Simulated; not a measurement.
# Charge state +1 of V_F in CaF2 (Fm-3m)

How does the lattice of CaF2 (Fm-3m) respond to V_F at charge +1, and which states lie at the filling edge? The model is a cell of 384 host atoms with 1 F taken out.

Method: plane-wave PAW DFT, PBEsol; relaxation and single points of a defect supercell at fixed charge in a uniform background.

Report form: the programs' logs are mostly left out.

### 1. The structure

The cell holds 383 atoms: 128 Ca and 255 F. Its edges and angles: a = 18.776 Å, b = 18.776 Å, c = 18.776 Å, α = 109.5°, β = 109.5°, γ = 109.5°. It derives from CaF2 (space group Fm-3m). Nearest the centre at fractional (0.500, 0.500, 0.375): Ca293 at 2.35 Å, Ca290 at 2.35 Å, Ca336 at 2.35 Å, Ca16 at 2.35 Å, F125 at 2.71 Å, F32 at 2.71 Å, F212 at 2.71 Å, F310 at 2.71 Å. The cell carries charge +1.

The host's dielectric constants go in as inputs: 2.32 for the electrons alone, 8.08 with the ions, computed on the host (DFPT, PBEsol).

The cell's shortest repeat is 18.8 Å.

### 2. Geometry, PBEsol

Each atom starts 0.04 Å or so off its site in a random direction: a symmetric start keeps its symmetry, and would miss off-centre moves and Jahn–Teller distortions. Forces are taken at the zone centre alone. The cell holds 1 electron fewer than the neutral one, with a uniform background that keeps it neutral on the whole.

Input file qp1.relax/input.yaml:

```yaml
crystal:
  lattice:
    - [-5.42030279, 5.42030279, 5.42030279]
    - [5.42030279, -5.42030279, 5.42030279]
    - [5.42030279, 5.42030279, -5.42030279]
  atoms:
    - { symbol: Ca, position: [0.0, 0.0, 0.0] }
    - { symbol: Ca, position: [0.0, 0.25, 0.75] }
    - { symbol: Ca, position: [0.0, 0.5, 0.5] }
    - { symbol: Ca, position: [0.0, 0.75, 0.25] }
    - { symbol: Ca, position: [0.25, 0.0, 0.75] }
    - { symbol: Ca, position: [0.25, 0.25, 0.5] }
    - { symbol: Ca, position: [0.25, 0.5, 0.25] }
    - { symbol: Ca, position: [0.25, 0.75, 0.0] }
[... 36 atom lines left out ...]
    - { symbol: F, position: [0.75, 0.0, 0.0] }
    - { symbol: F, position: [0.75, 0.25, 0.75] }
    - { symbol: F, position: [0.75, 0.5, 0.5] }
    - { symbol: F, position: [0.75, 0.75, 0.25] }
  supercell: [2, 2, 2]
  defects: [{ vacancy: 320 }]
total_charge: 1
basis:
  ecutwfc: 420
  xc_grid: 2
hamiltonian:
  xc: pbesol
  pseudopotentials: { kind: paw, paw: { folder: soft_1 }, xc_functional: pbe }
kpoints:
  mp_grid: { grid: [1, 1, 1] }
scf:
  occupations: { method: fixed }
  max_iter: 80
output:
  forces: true
  charged_corrections:
    epsilon: 2.32
    static_epsilon: 8.08
    defect_position: [0.5, 0.5, 0.375]
relax:
  f_tol: 0.02
  max_steps: 60
  random_displacement: { amplitude: 0.04, seed: 364 }
checkpoint:
  write: "../qp1.relax.run"
  compress: false
  write_wavefunctions: true
  write_every: 100000
```

The run is started by

```console
> dft run input.yaml --threads 32 --pin off --max-ram 84787MiB --backend cuda --events-out ev --progress --plain --runs-dir out --max-vram 78GiB
```

Elapsed: 15 s, on 1 × NVIDIA GB200 with 32 threads of Arm Neoverse V2, shared host; peak memory 6.1 GiB; 43 s of CPU time.

Step by step:

```tsv
step	energy less that of the first step (eV)	largest force component (eV/Å)
1	0.0000	1.5074
2	-2.7702	0.4509
3	-3.4342	0.0780
4	-3.4449	0.0107
```

The atoms that moved most (Å, from the sites as typed, ahead of the random displacement):

```tsv
atom	dx	dy	dz	length
F310	0.001	0.001	-0.252	0.252
F212	0.252	0.000	-0.001	0.252
F125	0.000	0.252	-0.001	0.252
F32	0.000	0.000	0.251	0.251
F353	-0.251	-0.001	-0.001	0.251
F356	0.001	-0.251	0.001	0.251
Ca293	-0.104	0.104	0.104	0.180
Ca16	-0.104	-0.104	-0.104	0.180
```

The largest force component ends at 0.0107 eV/Å, within the tolerance of 0.02 eV/Å. The energy fell by 3.44 eV, counted from the randomly displaced start.

Neighbours of the ideal centre at the end:

```tsv
atom	distance (Å)
F310	2.458
F212	2.458
F356	2.458
F32	2.459
F125	2.459
F353	2.459
Ca293	2.526
Ca336	2.526
Ca290	2.527
Ca16	2.527
```

### 3. Single point on the relaxed structure

Input file qp1.gamma/input.yaml:

```yaml
crystal:
  checkpoint: "../qp1.relax.run"
  host: checkpoint
total_charge: 1
basis:
  ecutwfc: 420
  xc_grid: 2
hamiltonian:
  xc: pbesol
  pseudopotentials: { kind: paw, paw: { folder: soft_1 }, xc_functional: pbe }
kpoints:
  mp_grid: { grid: [1, 1, 1] }
scf:
  occupations: { method: fixed }
  max_iter: 80
output:
  forces: true
  charged_corrections:
    epsilon: 2.32
    static_epsilon: 8.08
    defect_position: [0.5, 0.5, 0.375]
  eigenvalues: true
checkpoint:
  read: "../qp1.relax.run"
  write: "../qp1.gamma.run"
  compress: false
  write_wavefunctions: false
  write_every: 100000
```

It took 4.2 s on 1 × NVIDIA GB200 with 32 threads; peak memory 3.6 GiB.

### 4. Levels and charges at this geometry

The energy is taken again at one point at (¼, ¼, ¼), on the same structure. This run also reports how far each state near the gap is spread.

The sampling is now one point at (¼, ¼, ¼).

qp1.quarter/input.yaml, as its differences from qp1.gamma/input.yaml of step 3:

```diff
@@ -11,3 +11,3 @@
 kpoints:
-  mp_grid: { grid: [1, 1, 1] }
+  mp_grid: { grid: [1, 1, 1], shift: [0.25, 0.25, 0.25] }
 scf:
@@ -22,5 +22,6 @@
   eigenvalues: true
+  eigenstates: { localisation: true }
 checkpoint:
   read: "../qp1.relax.run"
-  write: "../qp1.gamma.run"
+  write: "../qp1.quarter.run"
   compress: false
```

The job ended after 21 s (1 × NVIDIA GB200 with 32 threads; peak memory 5.3 GiB).

Under PBEsol at one point at (¼, ¼, ¼) the largest force component on this structure is 0.01 eV/Å.

From eigenstates.tsv, first k-point; energies on the run's zero. The participation number counts the atoms that a state is spread over, of 383; bands count from 0.

```tsv
spin	band	energy (eV)	occupation	participation	largest share on	share
both	1526	3.329	2.00	115.7	F131	0.02
both	1527	3.330	2.00	147.9	F69	0.02
both	1528	3.330	2.00	147.2	F272	0.02
both	1529	3.330	2.00	114.3	F83	0.02
both	1530	3.331	2.00	106.0	F273	0.02
both	1531	3.331	2.00	106.2	F213	0.02
both	1532	10.523	0.00	21.8	F32	0.07
both	1533	11.089	0.00	245.6	F119	0.01
both	1534	11.089	0.00	243.0	F83	0.01
both	1535	11.090	0.00	241.4	F213	0.01
both	1536	11.288	0.00	139.9	Ca336	0.03
```

Under PBEsol at one point at (¼, ¼, ¼), the highest filled state is spread over 106 of 383 atoms, and the lowest empty one, 7.19 eV above it, is spread over 22 of 383 atoms.

From the caveats of place-levels on the PBEsol run of this state at one point at (¼, ¼, ¼), each cut to its opening words:

- charge +1: how wide its charge is, is not read beside other atoms or cores, and a band state would take no correction

### 5. Results

```json
{
  "charge": "+1",
  "total moment": "none, the run has no spin polarisation",
  "energy gained in the first finished relaxation of this state as set up": "3.44 eV, from the randomly displaced start",
  "largest displacement from the ideal sites": "0.25 Å",
  "atoms nearest to the centre": "F 2.46, F 2.46, F 2.46, F 2.46, F 2.46, F 2.46 Å",
  "correction by place-levels, image charge and alignment (PBEsol)": "0.13 eV",
  "highest filled state at the first k-point": "spread over 106 of 383 atoms",
  "lowest empty state at the first k-point": "7.19 eV above it, spread over 22 of 383 atoms"
}
```

**Reading.** At charge +1 the cell relaxes by 3.44 eV from its start (a figure that depends in part on that start) in its first finished relaxation; after the last one (PBEsol) atoms stand up to 0.25 Å from the ideal sites; at the first k-point the highest filled state is spread over 106 of 383 atoms and the lowest empty one lies 7.19 eV above it. place-levels (PBEsol) holds charge +1 at 0 μB, and puts (+1/0) at 6.03 eV above the valence top, with a gap of 7.25 eV. The energy fell by 3.445 eV from the randomly displaced start; against the sites as typed, F310 ends farthest off, by 0.25 Å. Keep in mind: one k-point off the zone centre stands for the whole zone; PBEsol makes the gap too small and tends to spread out bound carriers.

[Logs are printed without paths, hosts, clocks, repeated set-up lines and the standing remarks that a program may print on its own settings, such as how far it seeks lower states.]

[Hosts, paths, dates, database ids (printed as entryN), source tags and the programs' standing remarks are cut or masked in the printed files.]

[A defect's name tells the site on which it was built; relaxed atoms can leave that site.]

[For some hosts the program warned that the k-mesh of the response run may be too coarse for force constants and the static dielectric constant; such warnings are not shown here.]
